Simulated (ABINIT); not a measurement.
# Beyond one shot: PtSe2 (P-3m1)

How far does self-consistency move the gap of PtSe2 (P-3m1)?

Main program and level: ABINIT 10.8.3; PBE and many-body steps on it, plane waves.

### 1. Set-up

The structure is trigonal, space group P-3m1 (No. 164). The conventional cell has a = 3.717 Å, b = 3.717 Å, c = 5.820 Å, α = 90.00°, β = 90.00°, γ = 120.00°. Nearest to Pt lie 6 Se at 2.52 Å. Nearest to Se lie 3 Pt at 2.52 Å. Farther neighbours and most contacts between anions are not listed.

The cell and positions are those that the Materials Project relaxed with its own functionals (PBE, PBE+U or r2SCAN), kept fixed. Spin-orbit coupling is left out unless a step names it.

### 2. Empty states on the mesh, 3×3×2 mesh, 235 bands

This step: ABINIT 10.8.3; DFT, PBE, plane waves, norm-conserving pseudopotentials.

The sums over transitions need many empty states on a uniform mesh; this step solves for them.

The input, run.abi:

```
acell 3*1.0 Angstrom
rprim 
  3.717306547987 0.000000000003 0.000000000000
  -1.858653273996 3.219281904210 0.000000000000
  0.000000000000 0.000000000000 5.820074020000
ntypat 2
znucl 78 34
natom 3
typat 1 2 2
xred 
  0.000000000000 0.000000000000 0.000000000000
  0.666666666667 0.333333333333 0.774611840000
  0.333333333333 0.666666666667 0.225388160000
pp_dirpath "pseudos"
pseudos "Pt.upf, Se.upf"
ecut 48
ngkpt 3 3 2
nshiftk 1
shiftk 0 0 0
kptopt 1
chksymbreak 0
iscf -2
irdden 1
istwfk *1
nband 235
nbdbuf 20
tolwfr 1e-09
nstep 60
prtvol 0
indata_prefix "in"
outdata_prefix "out"
tmpdata_prefix "tmp"
```

Run with:

```
OMP_NUM_THREADS=1 mpirun -n 6 abinit run.abi > log
```

Numbers of over 12 decimals in the logs are rounded to 6 here.

What it wrote:

```text
.Version 10.8.3 of ABINIT. v10.8.2 released Aug 2026.

 Symmetries : space group P-3 m 1 (#164); Bravais hP (primitive hexag.)
[... echo of the input left out ...]
== DATASET  1 ==================================================================
-   mpi_nproc: 6, omp_nthreads: 1 (-1 if OMP is not activated)

--- !DatasetInfo
iteration_state: {dtset: 1, }
dimensions: {natom: 3, nkpt: 6, mband: 235, nsppol: 1, nspinor: 1, nspden: 1, mpw: 7482, }
cutoff_energies: {ecut:  48.0, pawecutdg:  -1.0, }
[...]
3.98023    3.99205    4.03119    4.03292    4.03754    4.06011    4.06011    4.13337
   4.13338    4.14780    4.14894    4.15547    4.16027    4.20656    4.20684    4.21764
   4.23076    4.24711    4.25027
 prteigrs : prtvol=0 or 1, do not print more k-points.

== END DATASET(S) ==============================================================
================================================================================

 -outvars: echo values of variables after computation  --------
            nband         235
             nkpt           6
          spgroup         164
 [... the other variables as echoed above ...]

 Calculation completed.
```

Run time: 76 s. Hardware: 6 MPI ranks of AMD EPYC 9R45, shared host; peak memory 0.79 GiB; 7.6 min of CPU time.

This step gave:

```
gap                                                           : 0.7429 eV
k of the valence top                                          : 0, 0, 0
k of the conduction bottom                                    : 0.3333, 0.3333, 0
least direct gap                                              : 2.107 eV
k points computed                                             : 6
lowest point of the top converged band, above the valence top : 100.2688 eV
```

On this mesh the gap is 0.743 eV.

The density comes from a self-consistent run that is not shown.

### 3. Screening, 3×3×2 mesh, 215 bands, screening to 163.3 eV

The RPA dielectric matrix is built and inverted for each q.

This step: RPA screening on PBE, plane waves, norm-conserving pseudopotentials.

Edit run.abi of step 2 so:

```diff
@@ -21,10 +21,11 @@
 chksymbreak 0
-iscf -2
-irdden 1
 istwfk *1
-nband 235
-nbdbuf 20
-tolwfr 1e-09
-nstep 60
-prtvol 0
+occopt 1
+irdwfk 1
+optdriver 3
+nband 215
+ecuteps 6
+inclvkb 2
+awtr 1
+symchi 1
 indata_prefix "in"
```

Run with:

```
OMP_NUM_THREADS=1 mpirun -n 8 abinit run.abi > log
```

What it wrote:

```text
.Version 10.8.3 of ABINIT. v10.8.2 released Aug 2026.

 Symmetries : space group P-3 m 1 (#164); Bravais hP (primitive hexag.)
[... echo of the input left out ...]
== DATASET  1 ==================================================================
-   mpi_nproc: 8, omp_nthreads: 1 (-1 if OMP is not activated)

--- !DatasetInfo
iteration_state: {dtset: 1, }
dimensions: {natom: 3, nkpt: 6, mband: 215, nsppol: 1, nspinor: 1, nspden: 1, mpw: 7482, }
cutoff_energies: {ecut:  48.0, pawecutdg:  -1.0, }
electrons: {nelect:   6.60000000E+01, charge:   0.00000000E+00, occopt:   1.00000000E+00, tsmear:   1.00000000E-02, }

 SCREENING: Calculation of the susceptibility and dielectric matrices

 Based on a program developped by R.W. Godby, V. Olevano, G. Onida, and L. Reining.
 Incorporated in ABINIT by V. Olevano, G.-M. Rignanese, and M. Torrent.
.Using double precision arithmetic ; gwpc =  8

[... cell and pseudopotentials left out ...]
--------------------------------------------------------------------------------

 ==== K-mesh for the wavefunctions ====
 Number of points in the irreducible wedge :     6
[... list of points left out ...]
 Together with 12 symmetry operations and time-reversal symmetry
 yields    18 points in the full Brillouin Zone.

 ==== Q-mesh for the screening function ====
 Number of points in the irreducible wedge :     6
[... list of points left out ...]
 Together with 12 symmetry operations and time-reversal symmetry
 yields    18 points in the full Brillouin Zone.

 setmesh: FFT mesh size selected  =    25x   25x   48
          total number of points  =        30000

 vcoul_init : cutoff-mode = AUXILIARY_FUNCTION
 q-points for optical limit:   1
     1)      0.000010    0.000020    0.000030

- screening: taking advantage of time-reversal symmetry
- Maximum band index for partially occupied states nbvw = 33
- Remaining bands to be divided among processors   nbcw = 182
- Number of bands treated by each node ~22

 Number of electrons calculated from density =   66.0000; Expected =   66.0000
 average of density, n =  0.140421
 r_s =    1.1935
 omega_plasma =   36.1469 [eV]

 calculating chi0 at frequencies [eV] :
  1    0.000000E+00    0.000000E+00
  2    0.000000E+00    3.614692E+01

--------------------------------------------------------------------------------
  q-point number  1        q = ( 0.000000, 0.000000, 0.000000) [r.l.u.]
--------------------------------------------------------------------------------
[... chi0 elements left out ...]
 For q-point:  0.000010 0.000020 0.000030
  dielectric constant =  10.8902
  dielectric constant without local fields =  13.5455

  Average fulfillment of the sum rule on Im[epsilon] for q-point    1 :     53.97  [%]
[... wings left out ...]
  q-point number  2        q = ( 0.333333, 0.000000, 0.000000) [r.l.u.]
--------------------------------------------------------------------------------
[... chi0 elements left out ...]
  Average fulfillment of the sum rule on Im[epsilon] for q-point    2 :     56.90  [%]

 [... 4 further q-points ...]
```

Run time: 26 s. Hardware: 8 MPI ranks; peak memory 2.4 GiB; 3.4 min of CPU time.

Numbers from this step:

| Quantity | Value |
| --- | --- |
| ε∞ with local fields, on this mesh, along the program's q direction | 10.89 |
| the same without local fields | 13.55 |
| plasma frequency | 36.15 eV |
| plane waves in the screening matrix | 313 |

Local fields lower ε∞ by 20 %. On a Γ-centred mesh this coarse the value itself is usually too large, while a short band sum pulls it down.

### 4. G0W0

The self-energy is evaluated for the states that the input lists, and the levels follow from it, in one-shot runs by the linearised quasiparticle equation.

This step: G0W0 on PBE, plane waves, norm-conserving pseudopotentials.

Edit run.abi of step 3 so:

```diff
@@ -24,8 +24,19 @@
 irdwfk 1
-optdriver 3
+optdriver 4
 nband 215
+gwcalctyp 0
+ecutsigx 48
+symsigma 1
+nkptgw 3
+kptgw 
+  0.0000000000 0.0000000000 0.0000000000
+  0.3333333333 0.3333333333 0.0000000000
+  0.3333333333 0.0000000000 0.5000000000
+bdgw 
+  31 35
+  32 35
+  32 35
 ecuteps 6
-inclvkb 2
-awtr 1
-symchi 1
+irdscr 1
+ppmodel 1
 indata_prefix "in"
```

What it wrote:

```text
.Version 10.8.3 of ABINIT. v10.8.2 released Aug 2026.

 Symmetries : space group P-3 m 1 (#164); Bravais hP (primitive hexag.)
[... echo of the input left out ...]
== DATASET  1 ==================================================================
-   mpi_nproc: 8, omp_nthreads: 1 (-1 if OMP is not activated)

--- !DatasetInfo
iteration_state: {dtset: 1, }
dimensions: {natom: 3, nkpt: 6, mband: 215, nsppol: 1, nspinor: 1, nspden: 1, mpw: 7482, }
cutoff_energies: {ecut:  48.0, pawecutdg:  -1.0, }
electrons: {nelect:   6.60000000E+01, charge:   0.00000000E+00, occopt:   1.00000000E+00, tsmear:   1.00000000E-02, }

 SIGMA: Calculation of the GW corrections

 Based on a program developped by R.W. Godby, V. Olevano, G. Onida, and L. Reining.
 Incorporated in ABINIT by V. Olevano, G.-M. Rignanese, and M. Torrent.
.Using double precision arithmetic ; gwpc =  8

[... cell and pseudopotentials left out ...]
--------------------------------------------------------------------------------

 ==== K-mesh for the wavefunctions ====
 Number of points in the irreducible wedge :     6
[... list of points left out ...]
 Together with 12 symmetry operations and time-reversal symmetry
 yields    18 points in the full Brillouin Zone.

 ==== Q-mesh for screening function ====
 Number of points in the irreducible wedge :     6
[... list of points left out ...]
 Together with 12 symmetry operations and time-reversal symmetry
 yields    18 points in the full Brillouin Zone.

 vcoul_init : cutoff-mode = AUXILIARY_FUNCTION
 q-points for optical limit:   1
     1)      0.000010    0.000020    0.000030
 setmesh: FFT mesh size selected  =    40x   40x   72
          total number of points  =       115200

 Number of electrons calculated from density =   66.0000; Expected =   66.0000
 average of density, n =  0.140421
 r_s =    1.1935
 omega_plasma =   36.1469 [eV]

 === KS Band Gaps ===
  >>>> For spin  1
   Minimum direct gap =   2.1068 [eV], located at k-point      :   0.3333  0.0000  0.5000
   Fundamental gap    =   0.7429 [eV], Top of valence bands at :   0.0000  0.0000  0.0000
                                       Bottom of conduction at :   0.3333  0.3333  0.0000
 SIGMA fundamental parameters:
 PLASMON POLE MODEL  1
 number of plane-waves for SigmaX                 7415
 number of plane-waves for SigmaC and W            313
 number of plane-waves for wavefunctions          7415
 number of bands                                   215
 number of independent spin polarizations            1
 number of spinorial components                      1
 number of k-points in IBZ                           6
 number of q-points in IBZ                           6
 number of symmetry operations                      12
 number of k-points in BZ                           18
 number of q-points in BZ                           18
 number of frequencies for dSigma/dE                 9
 frequency step for dSigma/dE [eV]                0.25
 number of omega for Sigma on real axis              0
 max omega for Sigma on real axis  [eV]           0.00
 zcut for avoiding poles [eV]                     0.10

 EPSILON^-1 parameters (SCR file):
 dimension of the eps^-1 matrix on file            313
 dimension of the eps^-1 matrix used               313
 number of plane-waves for wavefunctions          7415
 number of bands                                   215
 number of q-points in IBZ                           6
 number of frequencies                               2
 number of real frequencies                          1
 number of imag frequencies                          1

 matrix elements of self-energy operator (all in [eV])

 Perturbative Calculation

--- !SelfEnergy_ee
iteration_state: {dtset: 1, }
kpoint     : [   0.000,    0.000,    0.000, ]
spin       : 1
KS_gap     :    2.266
QP_gap     :    3.173
Delta_QP_KS:    0.907
data: !SigmaeeData |
     Band     E0 <VxcDFT>   SigX SigC(E0)      Z dSigC/dE  Sig(E)    E-E0       E
       31   6.421 -15.102 -16.685   1.134   0.801  -0.249 -15.461  -0.359   6.062
       32   6.421 -15.102 -16.685   1.134   0.801  -0.249 -15.461  -0.359   6.062
       33   6.958 -14.762 -15.735   0.617   0.800  -0.251 -15.046  -0.284   6.674
       34   9.224 -17.563 -13.929  -2.854   0.798  -0.254 -16.940   0.623   9.847
       35   9.224 -17.563 -13.929  -2.854   0.798  -0.254 -16.940   0.623   9.847

--- !SelfEnergy_ee
iteration_state: {dtset: 1, }
kpoint     : [   0.333,    0.333,    0.000, ]
spin       : 1
KS_gap     :    2.129
QP_gap     :    2.771
Delta_QP_KS:    0.641
data: !SigmaeeData |
     Band     E0 <VxcDFT>   SigX SigC(E0)      Z dSigC/dE  Sig(E)    E-E0       E
       32   5.572 -18.084 -21.248   3.003   0.792  -0.263 -18.211  -0.128   5.444
[...]
--- !SelfEnergy_ee
iteration_state: {dtset: 1, }
kpoint     : [   0.333,    0.000,    0.500, ]
spin       : 1
KS_gap     :    2.107
QP_gap     :    2.892
Delta_QP_KS:    0.786
data: !SigmaeeData |
     Band     E0 <VxcDFT>   SigX SigC(E0)      Z dSigC/dE  Sig(E)    E-E0       E
[...]
33   6.004 -15.784 -17.923   1.801   0.797  -0.255 -16.053  -0.269   5.735
       34   8.111 -17.172 -13.687  -2.841   0.801  -0.248 -16.656   0.516   8.627
       35   8.791 -17.047 -13.315  -3.004   0.798  -0.253 -16.466   0.581   9.372

== END DATASET(S) ==============================================================
================================================================================

 -outvars: echo values of variables after computation  --------
           etotal      0.0000000000E+00
            nband         215
             nkpt           6
          spgroup         164
 [... the other variables as echoed above ...]

 Calculation completed.
```

Run time: 13 s. Hardware: 8 MPI ranks; peak memory 1.9 GiB; 1.7 min of CPU time.

Numbers from this step:

* G0W0 gap on the points computed: 1.54 eV
* starting gap on the mesh: 0.7429 eV
* k of the valence top: 0, 0, 0
* k of the conduction bottom: 0.3333, 0.3333, 0
* Z at the valence top: 0.8
* Z at the conduction bottom: 0.802
* least direct G0W0 gap on the computed points: 2.770 eV

The gap on the mesh goes from 0.74 eV to 1.54 eV, a correction of +0.80 eV.

### 5. evGW0, cycle 1

This step: evGW0 on PBE, plane waves, norm-conserving pseudopotentials.

Edit run.abi of step 4 so:

```diff
@@ -26,14 +26,20 @@
 nband 215
-gwcalctyp 0
+gwcalctyp 10
 ecutsigx 48
 symsigma 1
-nkptgw 3
+nkptgw 6
 kptgw 
   0.0000000000 0.0000000000 0.0000000000
+  0.3333333333 0.0000000000 0.0000000000
   0.3333333333 0.3333333333 0.0000000000
+  0.0000000000 0.0000000000 0.5000000000
   0.3333333333 0.0000000000 0.5000000000
+  0.3333333333 0.3333333333 0.5000000000
 bdgw 
-  31 35
-  32 35
-  32 35
+  25 39
+  25 39
+  25 39
+  25 39
+  25 39
+  25 39
 ecuteps 6
```

What it wrote:

```text
.Version 10.8.3 of ABINIT. v10.8.2 released Aug 2026.

 Symmetries : space group P-3 m 1 (#164); Bravais hP (primitive hexag.)
[... echo of the input left out ...]
== DATASET  1 ==================================================================
-   mpi_nproc: 8, omp_nthreads: 1 (-1 if OMP is not activated)

--- !DatasetInfo
iteration_state: {dtset: 1, }
dimensions: {natom: 3, nkpt: 6, mband: 215, nsppol: 1, nspinor: 1, nspden: 1, mpw: 7482, }
cutoff_energies: {ecut:  48.0, pawecutdg:  -1.0, }
electrons: {nelect:   6.60000000E+01, charge:   0.00000000E+00, occopt:   1.00000000E+00, tsmear:   1.00000000E-02, }

 SIGMA: Calculation of the GW corrections

 Based on a program developped by R.W. Godby, V. Olevano, G. Onida, and L. Reining.
 Incorporated in ABINIT by V. Olevano, G.-M. Rignanese, and M. Torrent.
.Using double precision arithmetic ; gwpc =  8

[... cell and pseudopotentials left out ...]
--------------------------------------------------------------------------------

 ==== K-mesh for the wavefunctions ====
 Number of points in the irreducible wedge :     6
[... list of points left out ...]
 Together with 12 symmetry operations and time-reversal symmetry
 yields    18 points in the full Brillouin Zone.

 ==== Q-mesh for screening function ====
 Number of points in the irreducible wedge :     6
[... list of points left out ...]
 Together with 12 symmetry operations and time-reversal symmetry
 yields    18 points in the full Brillouin Zone.

 vcoul_init : cutoff-mode = AUXILIARY_FUNCTION
 q-points for optical limit:   1
     1)      0.000010    0.000020    0.000030
 setmesh: FFT mesh size selected  =    40x   40x   72
          total number of points  =       115200

 Number of electrons calculated from density =   66.0000; Expected =   66.0000
[...]
KS_gap     :    2.107
QP_gap     :    2.892
Delta_QP_KS:    0.786
data: !SigmaeeData |
     Band     E_DFT   <VxcDFT>   E(N-1)  <Hhartree>   SigX  SigC[E(N-1)]    Z     dSigC/dE  Sig[E(N)]  DeltaE  E(N)_pert E(N)_diago
[...]
--- !SelfEnergy_ee
iteration_state: {dtset: 1, }
kpoint     : [   0.333,    0.333,    0.500, ]
spin       : 1
KS_gap     :    3.537
QP_gap     :    4.249
Delta_QP_KS:    0.712
data: !SigmaeeData |
     Band     E_DFT   <VxcDFT>   E(N-1)  <Hhartree>   SigX  SigC[E(N-1)]    Z     dSigC/dE  Sig[E(N)]  DeltaE  E(N)_pert E(N)_diago
[...]
38    14.065   -10.474    14.065    24.539    -5.650    -4.781     0.824    -0.214   -10.439     0.035    14.100    14.187
       39    14.774    -8.795    14.774    23.569    -4.237    -4.688     0.834    -0.199    -8.904    -0.109    14.665    14.644

 New Fermi energy :        2.745776E-01 Ha ,    7.471638E+00 eV

 === QP Band Gaps ===
  >>>> For spin  1
   Minimum direct gap =   2.9307 [eV], located at k-point      :   0.3333  0.3333  0.0000
   Fundamental gap    =   1.7386 [eV], Top of valence bands at :   0.0000  0.0000  0.0000
                                       Bottom of conduction at :   0.3333  0.3333  0.0000

 writing QP data on file : out_QPS

 Convergence of QP corrections
 >>>>> For spin  1 <<<<<
.  kptgw no:  1; Maximum DeltaE = ( -15.480   0.002) for band index: 10
.  kptgw no:  2; Maximum DeltaE = (  -0.152  -0.003) for band index: 11
.  kptgw no:  3; Maximum DeltaE = (  -0.359  -0.000) for band index:  1
.  kptgw no:  4; Maximum DeltaE = (  -0.543   0.002) for band index: 10
.  kptgw no:  5; Maximum DeltaE = (  -0.156   0.022) for band index: 11
.  kptgw no:  6; Maximum DeltaE = (  -0.093   0.001) for band index: 12

== END DATASET(S) ==============================================================
================================================================================

 -outvars: echo values of variables after computation  --------
           etotal      0.0000000000E+00
            nband         215
             nkpt           6
          spgroup         164
 [... the other variables as echoed above ...]

 Calculation completed.
```

Elapsed: 72 s, on 8 MPI ranks; peak memory 3.2 GiB; 9.6 min of CPU time.

Numbers from this step:

```
quasiparticle gap on the mesh                         : 1.739 eV
gap of the density functional on the mesh             : 0.7429 eV
k of the valence top                                  : 0, 0, 0
k of the conduction bottom                            : 0.3333, 0.3333, 0
Z at the valence top                                  : 0.8
Z at the conduction bottom                            : 0.802
least direct quasiparticle gap on the computed points : 2.931 eV
```

Against G0W0 in ABINIT (3×3×2 mesh, 215 bands, screening to 163.3 eV, Godby-Needs plasmon pole), the gap moves by +0.199 eV. This first cycle still uses the starting levels; it takes the full correction, at all points of the mesh, and its linearised value is 1.540 eV.

### 6. evGW0, cycle 2

The corrected levels of the last cycle go back in.

Edit run.abi of step 5 so:

```diff
@@ -47,2 +47,3 @@
 ppmodel 1
+irdqps 1
 indata_prefix "in"
```

What it wrote:

```text
.Version 10.8.3 of ABINIT. v10.8.2 released Aug 2026.

 Symmetries : space group P-3 m 1 (#164); Bravais hP (primitive hexag.)
[... echo of the input left out ...]
== DATASET  1 ==================================================================
-   mpi_nproc: 8, omp_nthreads: 1 (-1 if OMP is not activated)

--- !DatasetInfo
iteration_state: {dtset: 1, }
dimensions: {natom: 3, nkpt: 6, mband: 215, nsppol: 1, nspinor: 1, nspden: 1, mpw: 7482, }
cutoff_energies: {ecut:  48.0, pawecutdg:  -1.0, }
[...]
.  kptgw no:  4; Maximum DeltaE = (   0.134  -0.017) for band index: 10
.  kptgw no:  5; Maximum DeltaE = (   0.051   0.008) for band index: 11
.  kptgw no:  6; Maximum DeltaE = (  -0.001   0.000) for band index: 14

== END DATASET(S) ==============================================================
================================================================================

 -outvars: echo values of variables after computation  --------
           etotal      0.0000000000E+00
            nband         215
             nkpt           6
          spgroup         164
 [... the other variables as echoed above ...]

 Calculation completed.
```

Run time: 72 s. Hardware: 8 MPI ranks; peak memory 3.2 GiB.

Numbers from this step:

* quasiparticle gap on the mesh: 1.590 eV
* gap of the density functional on the mesh: 0.7429 eV
* k of the valence top: 0, 0, 0
* k of the conduction bottom: 0.3333, 0.3333, 0
* least direct quasiparticle gap on the computed points: 2.835 eV

Against the cycle before, the gap moves by −0.149 eV.

(Part 1 of 3 ends here.)

[Paths, hosts, dates, memory and timing lines, banners, echoed tables and standing remarks are left out of the program output.]

[Logs are printed without paths, hosts, clocks, repeated set-up lines and the standing remarks that a program may print on its own settings, such as how far it seeks lower states.]

[Runs of the session that timed out or met a known fault of the program may be left out.]

[Hosts, paths, dates, database ids (printed as entryN), source tags and the programs' standing remarks are cut or masked in the printed files.]

[G0W0 gaps are taken among the corrected bands and points alone; a level outside them can change the order at an edge.]

[Where the unnamed code stands beside ABINIT at settings called matched, ABINIT's density can come from a denser mesh and the files from another edition; pairs whose starting gaps differed by over 0.03 eV were left out, so agreement reads better than it is.]
